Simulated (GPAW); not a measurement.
# A GW run on BaO (P6_3/mmc) in GPAW, with inputs changed

Aim: change inputs of a GW run on BaO (P6_3/mmc) and see what moves.

Method: LDA and many-body steps on it, plane waves, in GPAW 26.7.0.

## Step 1: Starting point

It takes space group P6_3/mmc (No. 194, hexagonal). Conventional cell: a = 3.819 Å, b = 3.819 Å, c = 6.654 Å, α = 90.00°, β = 90.00°, γ = 120.00°. Nearest to Ba lie 6 O at 2.76 Å. O has 6 Ba at 2.76 Å nearest. Farther neighbours and most contacts between anions are not listed.

Structure file:

```xyz
4
Lattice="3.8186 0.0000 0.0000 -1.9093 3.3070 0.0000 0.0000 0.0000 6.6542" Properties=species:S:1:pos:R:3 pbc="T T T"
Ba    0.0000    2.2047    1.6635
Ba    1.9093    1.1023    4.9906
O     0.0000    0.0000    3.3271
O     0.0000    0.0000    0.0000
```

The cell and positions are those that the Materials Project relaxed with its own functionals (PBE, PBE+U or r2SCAN), kept fixed. This is not the form that BaO usually takes at ambient conditions. Spin-orbit coupling is left out unless a step names it.

## Step 2: Base

This step: GPAW 26.7.0; G0W0 on LDA, plane waves, PAW.

G0W0 replaces the xc potential by the self-energy, built once from these orbitals. Only a window of levels is corrected, while the sums run over the empty bands that the input names.

Input file run.py:

```python
import json
import numpy as np
from gpaw.mpi import world
from gpaw.response.g0w0 import G0W0

gw = G0W0('full.gpw',
    filename='gw',
    kpts=[0, 2],
    bands=(14, 18),
    ecut=48,
    nbands=63,
    integrate_gamma='WS',
    ppa=True)
gw.calculate()
res = {mode: {k: v for k, v in r.items() if k != 'sigma_eskwn'}
       for mode, r in gw.all_results.items()}

if world.rank == 0:
    with open('result.json', 'w') as f:
        json.dump(res, f, default=lambda x: x.tolist())
```

Command:

```bash
mpirun -n 4 gpaw python run.py
```

Numbers of over 12 decimals in the logs are rounded to 6 here.

Output:

```text
Using integrator: PointIntegrator
FrequencyGridDescriptor(from 0.000+0.000j to 0.000+27.211j eV, 2 points)
Nonperiodic BCs:  [False False False]
Using integrator: PointIntegrator
FrequencyGridDescriptor(from 0.000+0.000j to 0.000+27.211j eV, 2 points)
Nonperiodic BCs:  [False False False]
  ___  _ _ _
 |   || | | |
 | | || | | |
 |__ ||_____|
 |___|

BZ k-points: Symmetries present (total): 12

  [... matrices ...]
18 k-points: 3 x 3 x 2 Monkhorst-Pack grid + [0.000000,0.000000,1/4]
6 k-points in the irreducible part of the Brillouin zone
       k-points in crystal coordinates                weights
   0:     0.00000000    0.00000000    0.00000000          1/18
   1:     0.00000000    0.00000000    0.50000000          1/18
   2:     0.33333333    0.00000000    0.00000000          6/18
   3:     0.33333333    0.00000000    0.50000000          6/18
   4:     0.33333333    0.33333333    0.00000000          2/18
   5:     0.33333333    0.33333333    0.50000000          2/18

Distributing spins, k-points and bands (1 x 2 x 4) over 4 processes
Number of blocks: 1

Quasi particle states:
k-points (IBZ indices): [0, 2]
Band range: (14, 18)
  [... matrices ...]
Computational parameters:
Plane wave cut-off: 48 eV
Number of bands: 63
Coulomb cutoff: None
Broadening: 0.1 eV

fxc modes: GW
Kernel: RPA
Using Godby-Needs plasmon-pole approximation:
  Fitting energy: i*E0, E0 = 1.000 Hartree
Summing all q:

Calculating screened Coulomb potential
No Coulomb truncation
FrequencyGridDescriptor(from 0.000+0.000j to 0.000+27.211j eV, 2 points)
Removing empty qpoint cache files...

Calculating chi0 body with:
    Ground state adapter containing:
    Number of spins: 1
    Number of kpoints: 18
    Number of irreducible kpoints: 6
    Number of completely occupied states: 16
    Number of partially occupied states: 16
    Occupied states memory: 5.625 M / cpu

    Linear response parametrization:
    q_c: [0.0, 0.0, 0.0]
    Number of frequency points: 2
    Planewave cutoff: 48.0
    Number of bands: 63
    Number of planewaves: 67
    Broadening (eta): 1e-06
    comm.size: 4
    kncomm.size: 4
    blockcomm.size: 1

    Memory estimate of potentially large arrays:
        chi0_wGG: 0.136993 M / cpu
Integrating chi0 body.

Symmetries of q_c:
    Direct symmetries (Uq -> q): 12
    Indirect symmetries (TUq -> q): 0
In total 12 allowed symmetries.

  [... matrices ...]
6 groups of equivalent kpoints. 66.666667% reduction.

Integral kind: response function
Integrating chi0 head and wings.

Symmetries of q_c:
    Direct symmetries (Uq -> q): 12
    Indirect symmetries (TUq -> q): 0
In total 12 allowed symmetries.

  [... matrices ...]
6 groups of equivalent kpoints. 66.666667% reduction.

Integral kind: response function wings

Calculating chi0 body with:
    Ground state adapter containing:
    Number of spins: 1
    Number of kpoints: 18
    Number of irreducible kpoints: 6
    Number of completely occupied states: 16
    Number of partially occupied states: 16
    Occupied states memory: 5.625 M / cpu

[... the further q-points ...]

Results:
f:      Occupation numbers
eps:     KS-eigenvalues [eV]
vxc:     KS vxc [eV]
exx:     Exact exchange [eV]
sigma:   Self-energies [eV]
dsigma:  Self-energy derivatives
Z:       Renormalization factors
qp:      QP-energies [eV]

k-point 0 (0): (0.000, 0.000, 0.000)                GW
band       f     eps     vxc     exx   sigma  dsigma       Z      qp
                                                                   GW
  14   1.000   6.040 -18.847 -23.913   4.891  -0.310   0.763   5.907
  15   1.000   6.910 -19.995 -24.660   4.705  -0.301   0.769   6.940
  16   0.000   9.842 -11.048  -6.228  -3.573  -0.183   0.845  10.896
  17   0.000  10.720 -12.889  -8.188  -3.084  -0.214   0.824  12.053

k-point 1 (2): (0.333, 0.000, 0.000)                GW
band       f     eps     vxc     exx   sigma  dsigma       Z      qp
                                                                   GW
  14   1.000   6.481 -19.472 -24.278   4.708  -0.299   0.770   6.405
  15   1.000   6.762 -19.959 -24.688   4.732  -0.300   0.769   6.764
  16   0.000   9.477 -10.801  -5.919  -3.452  -0.182   0.846  10.686
  17   0.000  11.606 -13.793  -8.873  -3.127  -0.216   0.823  13.082
```

Run time: 9.8 s. Hardware: 4 MPI ranks of Arm Neoverse V2, shared host; peak memory 1.3 GiB; 39 s of CPU time.

This step gave:

* G0W0 gap on the points computed: 3.746 eV
* least direct G0W0 gap on the computed points: 3.923 eV
* Z at the valence top: 0.7685
* Z at the conduction bottom: 0.8457
* starting gap on the mesh: 2.568 eV
* k of the valence top: 0, 0, 0
* k of the conduction bottom: 0.3333, 0, 0

The gap on the mesh goes from 2.57 eV to 3.75 eV, a correction of +1.18 eV.

## Step 3: Unknown kernel

This step: G0W0 with a vertex from the B3LYP kernel on LDA, plane waves, PAW.

run.py: that of step 2 with these lines changed.

```diff
@@ -9,6 +9,7 @@
     bands=(14, 18),
-    ecut=48,
-    nbands=63,
+    ecut=64,
+    nbands=97,
     integrate_gamma='WS',
-    ppa=True)
+    ppa=True,
+    xc='B3LYP')
 gw.calculate()
```

Command:

```bash
mpirun -n 4 gpaw python run.py
```

Output:

```text
Using integrator: PointIntegrator
FrequencyGridDescriptor(from 0.000+0.000j to 0.000+27.211j eV, 2 points)
Nonperiodic BCs:  [False False False]
Using integrator: PointIntegrator
FrequencyGridDescriptor(from 0.000+0.000j to 0.000+27.211j eV, 2 points)
Nonperiodic BCs:  [False False False]

--- the script ended with ---
AttributeError: 'XCFlags' object has no attribute 'xc'
```

Wall time 12 s (4 MPI ranks); peak memory 0.59 GiB.

The run stopped with an error after 12 s.

The program's words: AttributeError: 'XCFlags' object has no attribute 'xc'

The fault put into this input: unknown kernel.

## Step 4: The runs together

Times are wall times on 4 MPI ranks of Arm Neoverse V2, shared host, good to a factor of about two.

| run | mesh | bands | screening cutoff (eV) | DFT gap (eV) | gap on the mesh (eV) | direct (eV) | time |
| --- | --- | --- | --- | --- | --- | --- | --- |
| base | 3×3×2 | 63 | 48 | 2.568 | 3.746 | 3.923 | 9.8 s |

## Step 5: Summary of results

```yaml
base: 3.746 eV
known_limits: not at the basis limit; no spin-orbit coupling; coarse k mesh
```

What this shows: Bands and cutoff are finite, so the gap is not at the basis limit. The miss can reach some tenths of an eV and take either sign; the mesh is an error of its own. These stock PAW sets were not made for GW. In the G0W0 run levels were corrected at 2 k points alone, so a gap called «on the mesh» is the least over those, and an edge elsewhere would be missed. A denser mesh or path gives a starting gap of 2.30 eV: the GW mesh misses a band edge, so its gaps are not the fundamental one. The 3×3×2 mesh is coarse for this cell, which bears on the long-range parts of exchange and screening. The many-body steps are scalar-relativistic: spin-orbit coupling is not in them.

[Paths, hosts, dates, memory and timing lines, banners, echoed tables and standing remarks are left out of the program output.]

[Logs are printed without paths, hosts, clocks, repeated set-up lines and the standing remarks that a program may print on its own settings, such as how far it seeks lower states.]

[Runs of the session that timed out or met a known fault of the program may be left out.]

[Hosts, paths, dates, database ids (printed as entryN), source tags and the programs' standing remarks are cut or masked in the printed files.]
